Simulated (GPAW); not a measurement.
# Cost against accuracy in the optics of C

Aim: to see which settings the spectrum of C depends on, and what each costs.

Method: DFT, PBE, plane-wave PAW (GPAW data sets), scalar-relativistic, RPA, optical limit, in GPAW 26.7.0.

### 1. Starting point

It takes space group Fd-3m (No. 227, cubic). The conventional cell has a = 3.567 Å, b = 3.567 Å, c = 3.567 Å, α = 90.00°, β = 90.00°, γ = 90.00°. C has 4 C at 1.54 Å nearest.

Structure file:

```
C
1.0
     0.00000    1.78337    1.78337
     1.78337    0.00000    1.78337
     1.78337    1.78337    0.00000
C
2
Direct
  0.75000 0.75000 0.75000
  0.50000 0.50000 0.50000
```

### 2. Bands for the response

At the fixed density, many empty bands are solved on the mesh of the response, since the spectrum sums over them.

This step: DFT, PBE, plane-wave PAW (GPAW data sets), scalar-relativistic, bands at fixed density (GPAW 26.7.0).

Input file nscf.py:

```python
from ase.dft.bandgap import bandgap
from gpaw import GPAW, FermiDirac

calc = GPAW('gs.gpw').fixed_density(kpts={'size': (20, 20, 20), 'gamma': True}, nbands=20, convergence={'bands': 14},
                                    occupations=FermiDirac(0.001), txt='nscf.txt')
print('gap (eV)', bandgap(calc, output=None)[0])
print('direct gap (eV)', bandgap(calc, direct=True, output=None)[0])
print('top band over the Fermi level (eV)', min(calc.get_eigenvalues(kpt=k)[13] for k in range(len(calc.get_ibz_k_points()))) - calc.get_fermi_level())
calc.write('full.gpw', mode='all')
```

On the command line:

```bash
$ OMP_NUM_THREADS=1 python nscf.py
```

Numbers of over 12 decimals in the logs are rounded to 6 here.

Log:

```text
Diagonalizing LCAO Hamiltonian
Converting LCAO to pw mode
convergence criteria:
- Maximum integral of absolute [eigenst]ate change: 4e-08 eV^2 / valence electron
maximum number of iterations: 150

SCF iterations
|iter     |      energy | eigst |  dens |
|iter:   1||             | +2.92 |       |
|iter:   2||             | +1.24 |       |
|iter:   3||             | -1.07 |       |
|iter:   4||             | -2.77 |       |
|iter:   5||             | -4.93 |       |
|iter:   6||             | -6.55 |       |
|iter:   7||             | -7.81c|       |
SCF steps: 7
  __  _  _
 | _ |_)|_||  |
 |__||  | ||/\| - 26.7.0

Versions:
  Python: 3.12.14
  ASE:    3.29.0
  Numpy:  2.5.5
  Scipy:  1.18.1
  Libxc:  7.0.0

Input parameters:
  mode=PW(ecut=550.0),
  convergence={'bands': 14},
  gpts=array([14, 14, 14]),
  kpts=MonkhorstPack(size=(20, 20, 20), gamma=True),
  maxiter=150,
  nbands=20,
  occupations=Occupations(name='fermi-dirac', width=0.001, fixmagmom=False),
  parallel={},
  xc=XC(name='PBE')

--- standard output ---
gap (eV) 4.137621
direct gap (eV) 5.598950
top band over the Fermi level (eV) 25.762704
```

Run time: 27 s. Hardware: 1 thread of Arm Neoverse V1, shared host; peak memory 0.17 GiB.

This step gave:

```
gap on the k-mesh      : 4.138 eV
direct gap on the mesh : 5.599 eV
```

### 3. Dielectric function, RPA

Local fields let the induced charge screen the field inside the cell, which as a rule lowers ε, most along directions where the density is uneven.

This step: DFT, PBE, plane-wave PAW (GPAW data sets), scalar-relativistic, RPA, optical limit (GPAW 26.7.0).

Input file df.py:

```python
from gpaw.response.df import DielectricFunction

df = DielectricFunction('full.gpw', frequencies={'type': 'nonlinear', 'domega0': 0.03, 'omega2': 8},
                        ecut=70,
                        eta=0.12,
                        nbands=14,
                        txt='df.txt')
for direction in ['x']:
    df.get_dielectric_function(xc='RPA', direction=direction, filename=f'df_{direction}.csv')
```

On the command line:

```bash
$ OMP_NUM_THREADS=1 python df.py
```

Log:

```text
Using integrator: PointIntegrator
NonLinearFrequencyDescriptor(from 0.000 to 65.392 eV, 498 points)
Nonperiodic BCs:  [False False False]
Using integrator: PointIntegrator
NonLinearFrequencyDescriptor(from 0.000 to 65.392 eV, 498 points)
Nonperiodic BCs:  [False False False]

Calculating chi0 body with:
    Ground state adapter containing:
    Number of spins: 1
    Number of kpoints: 8000
    Number of irreducible kpoints: 256
    Number of completely occupied states: 4
    Number of partially occupied states: 4

    Linear response parametrization:
    q_c: [0.0, 0.0, 0.0]
[...]
Calculating chi0 optical extensions with:
    Ground state adapter containing:
    Number of spins: 1
    Number of kpoints: 8000
    Number of irreducible kpoints: 256
    Number of completely occupied states: 4
    Number of partially occupied states: 4

    Linear response parametrization:
    Number of frequency points: 498
    Planewave cutoff: 70.0
    Number of bands: 14
    Number of planewaves: 15
    Broadening (eta): 0.12
Integrating chi0 head and wings.

Symmetries of q_c:
    Direct symmetries (Uq -> q): 24
    Indirect symmetries (TUq -> q): 24
In total 48 allowed symmetries.

256 groups of equivalent kpoints. 96.8% reduction.

Integral kind: spectral function wings
```

Wall time 4.9 s (1 thread); peak memory 0.17 GiB.

This step gave:

```
electronic dielectric constant ε∞, mean over x, y and z (by symmetry where fewer were run) : 5.779
main peak of Im epsilon, first axis                                                        : 11.54 eV
```

Values under the direct gap are tails of Lorentzian lines. Im ε, E ∥ x against photon energy; read off at these points:

| photon energy (eV) | Im ε, E ∥ x |
| --- | --- |
| 0.00 | 0 |
| 0.50 | 0.00519 |
| 1.00 | 0.0106 |
| 1.50 | 0.0164 |
| 2.00 | 0.0229 |
| 2.50 | 0.0306 |
| 3.00 | 0.0399 |
| 3.50 | 0.0521 |
| 4.00 | 0.0692 |
| 4.50 | 0.0965 |
| 5.00 | 0.153 |
| 5.50 | 0.437 |
| 6.00 | 1.71 |
| 6.50 | 2.83 |
| 7.00 | 2.66 |
| 7.50 | 2.96 |
| 8.00 | 3.85 |
| 8.50 | 4.19 |
| 9.00 | 5.07 |
| 9.50 | 5.70 |
| 10.00 | 7.64 |
| 10.50 | 9.11 |
| 11.00 | 20.7 |
| 11.50 | 23.5 |
| 12.00 | 9.52 |
| 12.50 | 7.76 |
| 12.92 | 10.9 |
| 13.00 | 10.3 |
| 13.50 | 5.62 |

The most distinct maxima of the Im ε, E ∥ x lie at 11.56 and 12.92 eV, the highest at 11.6 eV. 

### 4. Scissors of 2 eV

A scissors shift moves all empty bands up rigidly, as a cheap stand-in for the quasiparticle correction.

Edit df.py of step 3 so:

```diff
@@ -6,2 +6,3 @@
                         nbands=14,
+                        eshift=2,
                         txt='df.txt')
```

On the command line:

```bash
$ OMP_NUM_THREADS=1 python df.py
```

Log:

```text
Using integrator: PointIntegrator
NonLinearFrequencyDescriptor(from 0.000 to 65.392 eV, 498 points)
Nonperiodic BCs:  [False False False]
Using integrator: PointIntegrator
NonLinearFrequencyDescriptor(from 0.000 to 65.392 eV, 498 points)
Nonperiodic BCs:  [False False False]

Calculating chi0 body with:
    Ground state adapter containing:
    Number of spins: 1
    Number of kpoints: 8000
    Number of irreducible kpoints: 256
    Number of completely occupied states: 4
    Number of partially occupied states: 4

    Linear response parametrization:
    q_c: [0.0, 0.0, 0.0]
[...]
Calculating chi0 optical extensions with:
    Ground state adapter containing:
    Number of spins: 1
    Number of kpoints: 8000
    Number of irreducible kpoints: 256
    Number of completely occupied states: 4
    Number of partially occupied states: 4

    Linear response parametrization:
    Number of frequency points: 498
    Planewave cutoff: 70.0
    Number of bands: 14
    Number of planewaves: 15
    Broadening (eta): 0.12
Integrating chi0 head and wings.

Symmetries of q_c:
    Direct symmetries (Uq -> q): 24
    Indirect symmetries (TUq -> q): 24
In total 48 allowed symmetries.

256 groups of equivalent kpoints. 96.8% reduction.

Integral kind: spectral function wings
```

Elapsed: 4.9 s, on 1 thread; peak memory 0.17 GiB.

This step gave:

| Item | Value |
| --- | --- |
| electronic dielectric constant ε∞, mean over x, y and z (by symmetry where fewer were run) | 5.061 |
| main peak of Im epsilon, first axis | 13.52 eV |

The Im ε has structure finer than the step of the table below, so its rows give means over 0.5 eV, whole bins alone (the curve runs from 0 to 14.0 eV). Peaks (eV: height): base run 11.56: 24.2, 12.92: 10.9; scissors of 2 eV 13.51: 24.0.

The runs together. The Im ε by photon energy; means over each step:

| photon energy (eV) | base run | scissors of 2 eV |
| --- | --- | --- |
| 0.5 | 0.00520 | 0.00294 |
| 1.0 | 0.0106 | 0.00594 |
| 1.5 | 0.0164 | 0.00909 |
| 2.0 | 0.0230 | 0.0125 |
| 2.5 | 0.0306 | 0.0161 |
| 3.0 | 0.0400 | 0.0203 |
| 3.5 | 0.0523 | 0.0251 |
| 4.0 | 0.0696 | 0.0307 |
| 4.5 | 0.0975 | 0.0376 |
| 5.0 | 0.158 | 0.0463 |
| 5.5 | 0.490 | 0.0580 |
| 6.0 | 1.62 | 0.0749 |
| 6.5 | 2.52 | 0.102 |
| 7.0 | 2.78 | 0.162 |
| 7.5 | 3.33 | 0.498 |
| 8.0 | 3.80 | 1.62 |
| 8.5 | 4.31 | 2.53 |
| 9.0 | 5.07 | 2.79 |
| 9.5 | 5.80 | 3.33 |
| 10.0 | 7.66 | 3.81 |
| 10.5 | 9.91 | 4.32 |
| 11.0 | 18.8 | 5.08 |
| 11.5 | 20.5 | 5.81 |
| 12.0 | 9.99 | 7.66 |
| 12.5 | 8.13 | 9.92 |
| 13.0 | 9.69 | 18.8 |
| 13.5 | 5.85 | 20.5 |

ε∞ goes from 5.78 to 5.06, at about the same cost with the bands' step included (this step alone took 4.9 s, against 4.9 s).

### 5. Scissors of 3 eV

Edit df.py of step 4 so:

```diff
@@ -6,3 +6,3 @@
                         nbands=14,
-                        eshift=2,
+                        eshift=3,
                         txt='df.txt')
```

On the command line:

```bash
$ OMP_NUM_THREADS=1 python df.py
```

Log:

```text
Using integrator: PointIntegrator
NonLinearFrequencyDescriptor(from 0.000 to 65.392 eV, 498 points)
Nonperiodic BCs:  [False False False]
Using integrator: PointIntegrator
NonLinearFrequencyDescriptor(from 0.000 to 65.392 eV, 498 points)
Nonperiodic BCs:  [False False False]

Calculating chi0 body with:
    Ground state adapter containing:
    Number of spins: 1
    Number of kpoints: 8000
    Number of irreducible kpoints: 256
    Number of completely occupied states: 4
    Number of partially occupied states: 4

    Linear response parametrization:
    q_c: [0.0, 0.0, 0.0]
[...]
Calculating chi0 optical extensions with:
    Ground state adapter containing:
    Number of spins: 1
    Number of kpoints: 8000
    Number of irreducible kpoints: 256
    Number of completely occupied states: 4
    Number of partially occupied states: 4

    Linear response parametrization:
    Number of frequency points: 498
    Planewave cutoff: 70.0
    Number of bands: 14
    Number of planewaves: 15
    Broadening (eta): 0.12
Integrating chi0 head and wings.

Symmetries of q_c:
    Direct symmetries (Uq -> q): 24
    Indirect symmetries (TUq -> q): 24
In total 48 allowed symmetries.

256 groups of equivalent kpoints. 96.8% reduction.

Integral kind: spectral function wings
```

Run time: 4.9 s. Hardware: 1 thread; peak memory 0.17 GiB.

This step gave:

| Property | Result |
| --- | --- |
| electronic dielectric constant ε∞, mean over x, y and z (by symmetry where fewer were run) | 4.781 |

The runs together. Table of Im ε by photon energy; read off at these points:

| photon energy (eV) | base run | scissors of 3 eV |
| --- | --- | --- |
| 0.00 | 0 | 0 |
| 0.50 | 0.00519 | 0.00230 |
| 1.00 | 0.0106 | 0.00465 |
| 1.50 | 0.0164 | 0.00708 |
| 2.00 | 0.0229 | 0.00966 |
| 2.50 | 0.0306 | 0.0124 |
| 3.00 | 0.0399 | 0.0155 |
| 3.50 | 0.0521 | 0.0189 |
| 4.00 | 0.0692 | 0.0228 |
| 4.50 | 0.0965 | 0.0273 |
| 5.00 | 0.153 | 0.0328 |
| 5.50 | 0.437 | 0.0394 |
| 6.00 | 1.71 | 0.0480 |
| 6.50 | 2.83 | 0.0595 |
| 7.00 | 2.66 | 0.0760 |
| 7.50 | 2.96 | 0.103 |
| 8.00 | 3.85 | 0.159 |
| 8.50 | 4.19 | 0.446 |
| 9.00 | 5.07 | 1.71 |
| 9.50 | 5.70 | 2.81 |
| 10.00 | 7.64 | 2.67 |
| 10.50 | 9.11 | 3.05 |
| 11.00 | 20.7 | 3.84 |
| 11.50 | 23.5 | 4.21 |
| 12.00 | 9.52 | 5.06 |
| 12.50 | 7.76 | 5.71 |
| 12.92 | 10.9 | 6.70 |
| 13.00 | 10.3 | 7.63 |
| 13.50 | 5.62 | 9.18 |

ε∞ goes from 5.78 to 4.78, at about the same cost with the bands' step included (this step alone took 4.9 s, against 4.9 s).

### 6. ALDA kernel

The adiabatic LDA kernel adds short-range exchange and correlation to the response; in crystals it binds no excitons.

This step: DFT, PBE, plane-wave PAW (GPAW data sets), scalar-relativistic, linear-response TDDFT with the ALDA kernel, optical limit (GPAW 26.7.0).

Input file df.py:

```python
from gpaw.response.df import DielectricFunction

df = DielectricFunction('full.gpw', frequencies={'type': 'nonlinear', 'domega0': 0.03, 'omega2': 8},
                        ecut=70,
                        eta=0.12,
                        nbands=14,
                        txt='df.txt')
for direction in ['x']:
    df.get_dielectric_function(xc='ALDA', direction=direction, filename=f'df_{direction}.csv')
```

On the command line:

```bash
$ OMP_NUM_THREADS=1 python df.py
```

Log:

```text
Using integrator: PointIntegrator
NonLinearFrequencyDescriptor(from 0.000 to 65.392 eV, 498 points)
Nonperiodic BCs:  [False False False]
Using integrator: PointIntegrator
NonLinearFrequencyDescriptor(from 0.000 to 65.392 eV, 498 points)
Nonperiodic BCs:  [False False False]

Calculating chi0 body with:
    Ground state adapter containing:
    Number of spins: 1
    Number of kpoints: 8000
    Number of irreducible kpoints: 256
    Number of completely occupied states: 4
    Number of partially occupied states: 4

    Linear response parametrization:
    q_c: [0.0, 0.0, 0.0]
[...]
Calculating chi0 optical extensions with:
    Ground state adapter containing:
    Number of spins: 1
    Number of kpoints: 8000
    Number of irreducible kpoints: 256
    Number of completely occupied states: 4
    Number of partially occupied states: 4

    Linear response parametrization:
    Number of frequency points: 498
    Planewave cutoff: 70.0
    Number of bands: 14
    Number of planewaves: 15
    Broadening (eta): 0.12
Integrating chi0 head and wings.

Symmetries of q_c:
    Direct symmetries (Uq -> q): 24
    Indirect symmetries (TUq -> q): 24
In total 48 allowed symmetries.

256 groups of equivalent kpoints. 96.8% reduction.

Integral kind: spectral function wings
```

The job ended after 5.3 s (1 thread; peak memory 0.2 GiB).

Read-outs, printed or worked out from the files:

```
electronic dielectric constant ε∞, mean over x, y and z (by symmetry where fewer were run) : 5.830
main peak of Im epsilon, first axis                                                        : 11.53 eV
```

The runs together. Im ε against photon energy; read off at these points:

| photon energy (eV) | base run | ALDA kernel |
| --- | --- | --- |
| 0.00 | 0 | 0 |
| 0.50 | 0.00519 | 0.00528 |
| 1.00 | 0.0106 | 0.0108 |
| 1.50 | 0.0164 | 0.0167 |
| 2.00 | 0.0229 | 0.0233 |
| 2.50 | 0.0306 | 0.0311 |
| 3.00 | 0.0399 | 0.0406 |
| 3.50 | 0.0521 | 0.0530 |
| 4.00 | 0.0692 | 0.0705 |
| 4.50 | 0.0965 | 0.0983 |
| 5.00 | 0.153 | 0.156 |
| 5.50 | 0.437 | 0.447 |
| 6.00 | 1.71 | 1.75 |
| 6.50 | 2.83 | 2.89 |
| 7.00 | 2.66 | 2.72 |
| 7.50 | 2.96 | 3.03 |
| 8.00 | 3.85 | 3.94 |
| 8.50 | 4.19 | 4.28 |
| 9.00 | 5.07 | 5.18 |
| 9.50 | 5.70 | 5.83 |
| 10.00 | 7.64 | 7.83 |
| 10.50 | 9.11 | 9.32 |
| 11.00 | 20.7 | 21.1 |
| 11.50 | 23.5 | 23.6 |
| 12.00 | 9.52 | 9.48 |
| 12.50 | 7.76 | 7.80 |
| 12.92 | 10.9 | 10.8 |
| 13.00 | 10.3 | 10.3 |
| 13.50 | 5.62 | 5.61 |

ε∞ goes from 5.78 to 5.83 and the main peak stays at 11.5 eV, at about the same cost with the bands' step included (this step alone took 5.3 s, against 4.9 s).

[end of part 1 of 2]

[Machine, clock and banner lines and Python warnings are left out of the logs.]

[Logs are printed without paths, hosts, clocks, repeated set-up lines and the standing remarks that a program may print on its own settings, such as how far it seeks lower states.]

[Hosts, paths, dates, database ids (printed as entryN), source tags and the programs' standing remarks are cut or masked in the printed files.]
